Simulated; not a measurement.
# TiO2 (model structure): convergence and level of theory in optics, part 2 of 2

Settings are changed, step by step, from a base run on TiO2 (model structure). The cell was made here by substitution or stacking, whether or not such a phase is known.

DFT, PBE, plane-wave PAW, default files, scalar-relativistic, independent-particle optical response without local fields.

So far. Step 4 (Uniaxial strain, x -2.0 %): The static polarisability goes from 2.30 to 2.27 Å, the least direct gap goes from 2.89 to 2.87 eV, the onset goes from 2.89 to 2.87 eV and the strongest peak goes from 7.16 to 7.50 eV, at 1.9 times the base run's time. Step 5 (Line width, 0.3 eV): The static polarisability hardly moves (2.303 to 2.306 Å), the least direct gap stays at 2.89 eV, the onset stays at 2.89 eV and the strongest peak goes from 7.16 to 7.07 eV, at about the same cost.

## Step 7: Spin-orbit coupling

Spin-orbit coupling splits p, d and f bands, most on heavy atoms, and doubles the states to solve for.

This step: DFT, PBE, plane-wave PAW, default files, with spin-orbit coupling, independent-particle optical response without local fields.

The input, input.yaml:

```yaml
crystal:
  lattice:
    - [2.9891944467, 0.0, 0.0]
    - [-1.4945972233, 2.5887183277, 0.0]
    - [0.0, 0.0, 16.93]
  atoms:
    - { symbol: Ti, position: [0.0, 0.0, 0.5] }
    - { symbol: O, position: [0.3333333333, 0.6666666667, 0.44299685] }
    - { symbol: O, position: [0.6666666667, 0.3333333333, 0.55700315] }
kpoints:
  mp_grid: { grid: [10, 10, 1] }
scf:
  occupations: { method: fixed }
hamiltonian:
  xc: pbe
  pseudopotentials: { kind: paw_fr }
magnetization:
  noncollinear: true
  spin_orbit: true
output:
  optics:
    e_range: [0, 20]
    de: 0.05
    sigma: 0.1
    nscf_kmesh: { grid: [18, 18, 1] }
    bands: { spectra_wanted_up_to: 20 }
```

Started as:

```console
> dft run input.yaml --threads 4 --pin off --max-ram 8192MiB --backend cpu --events-out ev --progress --plain --runs-dir out
```

Numbers of over 12 decimals in the logs are rounded to 6 here.

Log:

```text
[...]
Crystal: 3 atoms, lattice volume = 131.007 Å³
Basis set: ecut = 420 eV, 2481 PW (Γ)
Bands: 32, of which v1, the nominal top of the filled ones, is band 24 counted from 1 (23 counted from 0)
[...]
k-points: 14 of 100
[...]
SCF 1 converged in 11 iterations: F = -3638.391592 eV  dr2 = 3.74e-12
[...]
SCF converged after 11 iterations
Magnetization: |M| = 0.0000 μB,  M = (+0.0000, +0.0000, +0.0000) μB
[...]
Free energy (F): -3638.391592 eV
[...]
Fermi energy:    -4.307931 eV
[...]
(head of the table of spectra)
# eps_inf(xx yy zz) = 2.709221 2.709221 1.909019
# eps_inf_bands = all
# eps_inf_summed_bands(xx yy zz) = 2.678654 2.678654 1.875727
# eps_inf_completed(xx yy zz) = 2.709221 2.709221 1.909019
# k_sum = mesh_cells
# eps2_relative_error = 0.0008
# eps_inf_relative_error = 0.0040
# f_sum_n_eff(xx yy zz) = 13.149592 13.149592 12.856070 of n_electrons = 24.000000
# f_sum_n_eff_momentum_only(xx yy zz) = 11.165999 11.165999 11.072376
# n_bands = 92
# n_bands_set_by = photon_energy
# valid_up_to_ev = 26.012773
# evaluated_top_ev = 87.450000
# all_electron_strengths = true
# band_completion = completed
# lanczos_steps = 8
# wanted_up_to_ev = 20.000000
# change_inside_cells = 0.0015 (estimated)
```

Run time: 41 s. Hardware: 4 threads of Intel Xeon 6975P-C (Granite Rapids), shared host; peak memory 1.7 GiB; 2.6 min of CPU time.

Numbers from this step:

```
static polarisability along x                         : 2.303 Å
onset (0.5 % absorbance, or the direct gap if higher) : 2.872 eV
strongest absorbance peak                             : 7.162 eV
peak absorbance                                       : 18.13 %
least direct gap on the mesh                          : 2.872 eV
bands summed                                          : 92
spectra valid up to                                   : 26.01 eV
program's estimate of the k-sum error in Im epsilon   : 0.08 %
electrons in the f-sum                                : 13.15
```

The absorbance of the free sheet has structure finer than the step of the table below, so its rows give means over 0.5 eV, whole bins alone (the curve runs from 0 to 20 eV). Peaks (eV: height): base run 3.70: 7.12, 4.40: 12.9, 5.50: 9.51, 6.05: 16.6, 7.15: 18.1, 7.95: 15.8, 9.75: 8.30; spin-orbit coupling 3.70: 7.12, 4.40: 12.9, 5.50: 9.47, 6.05: 16.6, 7.15: 18.1, 8.00: 15.8, 9.75: 8.31.

The runs together. Absorbance of the free sheet against photon energy; means over each step:

```
photon energy (eV)  base run (%)  spin-orbit coupling (%)
               2.0             0                        0
               2.5       0.00475                  0.00565
               3.0          2.66                     2.66
               3.5          6.04                     6.04
               4.0          5.63                     5.63
               4.5          10.1                     10.1
               5.0          6.99                     6.98
               5.5          6.93                     6.93
               6.0          10.8                     10.8
               6.5          13.0                     13.0
               7.0          16.4                     16.4
               7.5          10.8                     10.8
               8.0          10.9                     10.9
               8.5          4.56                     4.56
               9.0          4.38                     4.38
               9.5          4.48                     4.48
              10.0          3.43                     3.43
              10.5          1.36                     1.36
              11.0          1.14                     1.14
              11.5          1.06                     1.06
              12.0          1.08                     1.08
              12.5          1.28                     1.28
              13.0          1.77                     1.77
              13.5          2.25                     2.25
              14.0          2.63                     2.63
              14.5          3.07                     3.07
              15.0          3.29                     3.29
              15.5          4.41                     4.41
              16.0          4.59                     4.59
              16.5          4.10                     4.10
              17.0          4.69                     4.69
              17.5          5.07                     5.07
              18.0          5.60                     5.60
              18.5          5.45                     5.45
              19.0          5.66                     5.66
              19.5          5.56                     5.56
```

The static polarisability stays at 2.30 Å, the least direct gap goes from 2.89 to 2.87 eV, the onset goes from 2.89 to 2.87 eV and the strongest peak stays at 7.16 eV, at 6.9 times the base run's time.

## Step 8: Cutoff, 600 eV

The geometry of step 3 again, with the cutoff changed.

A check of the basis size.

This step: DFT, PBE, plane-wave PAW, default files, scalar-relativistic, independent-particle optical response without local fields.

Edit input.yaml of step 7 so:

```diff
@@ -15,6 +15,5 @@
   xc: pbe
-  pseudopotentials: { kind: paw_fr }
-magnetization:
-  noncollinear: true
-  spin_orbit: true
+  pseudopotentials: { kind: paw }
+basis:
+  ecutwfc: 600
 output:
```

A higher cutoff as a rule lowers the total energy; the question is whether the property still moves.

Log:

```text
[...]
Crystal: 3 atoms, lattice volume = 131.007 Å³
Basis set: ecut = 600 eV, 4333 PW (Γ)
Bands: 16, of which v1, the nominal top of the filled ones, is band 12 counted from 1 (11 counted from 0)
[...]
k-points: 14 of 100
[...]
SCF 1 converged in 10 iterations: F = -3638.332062 eV  dr2 = 2.57e-13
[...]
SCF converged after 10 iterations
Free energy (F): -3638.332062 eV
[...]
Fermi energy:    -4.307687 eV
[...]
(head of the table of spectra)
# eps_inf(xx yy zz) = 2.709439 2.709439 1.909272
# eps_inf_bands = all
# eps_inf_summed_bands(xx yy zz) = 2.679764 2.679764 1.877497
# eps_inf_completed(xx yy zz) = 2.709439 2.709439 1.909272
# k_sum = mesh_cells
# eps2_relative_error = 0.0009
# eps_inf_relative_error = 0.0040
# f_sum_n_eff(xx yy zz) = 13.228767 13.228767 12.997336 of n_electrons = 24.000000
# f_sum_n_eff_momentum_only(xx yy zz) = 11.227682 11.227682 11.175835
# n_bands = 47
# n_bands_set_by = photon_energy
# valid_up_to_ev = 26.440133
# evaluated_top_ev = 87.550000
# all_electron_strengths = true
# band_completion = completed
# lanczos_steps = 9
# wanted_up_to_ev = 20.000000
# change_inside_cells = 0.0014 (estimated)
```

Run time: 8.3 s. Hardware: 4 threads; peak memory 1.1 GiB.

Numbers from this step:

- onset (0.5 % absorbance, or the direct gap if higher): 2.891 eV
- strongest absorbance peak: 7.161 eV
- peak absorbance: 18.14 %
- least direct gap on the mesh: 2.891 eV
- bands summed: 47
- spectra valid up to: 26.44 eV
- program's estimate of the k-sum error in Im epsilon: 0.09 %
- electrons in the f-sum: 13.23

The absorbance of the free sheet has structure finer than the step of the table below, so its rows give means over 0.5 eV, whole bins alone (the curve runs from 0 to 20 eV). Peaks (eV: height): base run 3.70: 7.12, 4.40: 12.9, 5.50: 9.51, 6.05: 16.6, 7.15: 18.1, 7.95: 15.8, 9.75: 8.30; cutoff, 600 eV 3.70: 7.12, 4.40: 12.9, 5.50: 9.51, 6.05: 16.6, 7.15: 18.1, 7.95: 15.8, 9.75: 8.30.

The runs together. Table of absorbance of the free sheet by photon energy; means over each step:

```
photon energy (eV)  base run (%)  cutoff, 600 eV (%)
               2.0             0                   0
               2.5       0.00475             0.00474
               3.0          2.66                2.66
               3.5          6.04                6.04
               4.0          5.63                5.64
               4.5          10.1                10.1
               5.0          6.99                6.99
               5.5          6.93                6.93
               6.0          10.8                10.8
               6.5          13.0                13.0
               7.0          16.4                16.4
               7.5          10.8                10.8
               8.0          10.9                10.9
               8.5          4.56                4.56
               9.0          4.38                4.38
               9.5          4.48                4.48
              10.0          3.43                3.43
              10.5          1.36                1.35
              11.0          1.14                1.14
              11.5          1.06                1.06
              12.0          1.08                1.08
              12.5          1.28                1.28
              13.0          1.77                1.77
              13.5          2.25                2.25
              14.0          2.63                2.63
              14.5          3.07                3.07
              15.0          3.29                3.29
              15.5          4.41                4.41
              16.0          4.59                4.59
              16.5          4.10                4.10
              17.0          4.69                4.70
              17.5          5.07                5.07
              18.0          5.60                5.60
              18.5          5.45                5.45
              19.0          5.66                5.66
              19.5          5.56                5.57
```

The static polarisability stays at 2.30 Å, the least direct gap stays at 2.89 eV, the onset stays at 2.89 eV and the strongest peak stays at 7.16 eV, at 1.4 times the base run's time.

## Step 9: Cost and result

Missteps, static runs and runs along another axis are left out of this table.

Times are for 4 threads of Intel Xeon 6975P-C (Granite Rapids), shared host. The series side by side:

```csv
no.,run,strongest absorbance peak (eV),static polarisability along x (Å),"onset (0.5 % absorbance, or the direct gap if higher) (eV)",time,memory (GiB)
1,spectrum,7.161,2.303,2.891,5.9 s,0.84
2,"uniaxial strain, x -2.0 %",7.498,2.274,2.869,11 s,1.1
3,"line width, 0.3 eV",7.070,2.306,2.891,5.2 s,0.77
4,spin-orbit coupling,7.162,2.303,2.872,41 s,1.7
5,"cutoff, 600 eV",7.161,2.303,2.891,8.3 s,1.1
```

## Step 10: Summary of results

| Property | Result |
| --- | --- |
| static polarisability along x | 2.30 Å |
| onset (0.5 % absorbance, or the direct gap if higher) | 2.89 eV |
| strongest absorbance peak | 7.16 eV |
| peak absorbance | 18.1 % |

What this shows: The static polarisability, missteps apart, moves most in “uniaxial strain, x -2.0 %” (-1 %). It changes by under 1 % in “line width, 0.3 eV”, “cutoff, 600 eV” and “spin-orbit coupling”. Lines 0.1 eV wide carry a tail of absorption under the direct gap, past the threshold already at 2.82 eV. Excitons and phonon-assisted transitions are missing, and so are local fields; PBE gaps are as a rule too small, which pulls the onset down and the polarisability up. In the base run ε includes the program's bounded estimate of what the bands above those summed add. In the base run the cell is 16.9 Å high, and the in-plane polarisability is (ε − 1) times that height over 4π; a run in another cell uses its own height.

[Logs are printed without paths, hosts, clocks, repeated set-up lines and the standing remarks that a program may print on its own settings, such as how far it seeks lower states.]

[Hosts, paths, dates, database ids (printed as entryN), source tags and the programs' standing remarks are cut or masked in the printed files.]
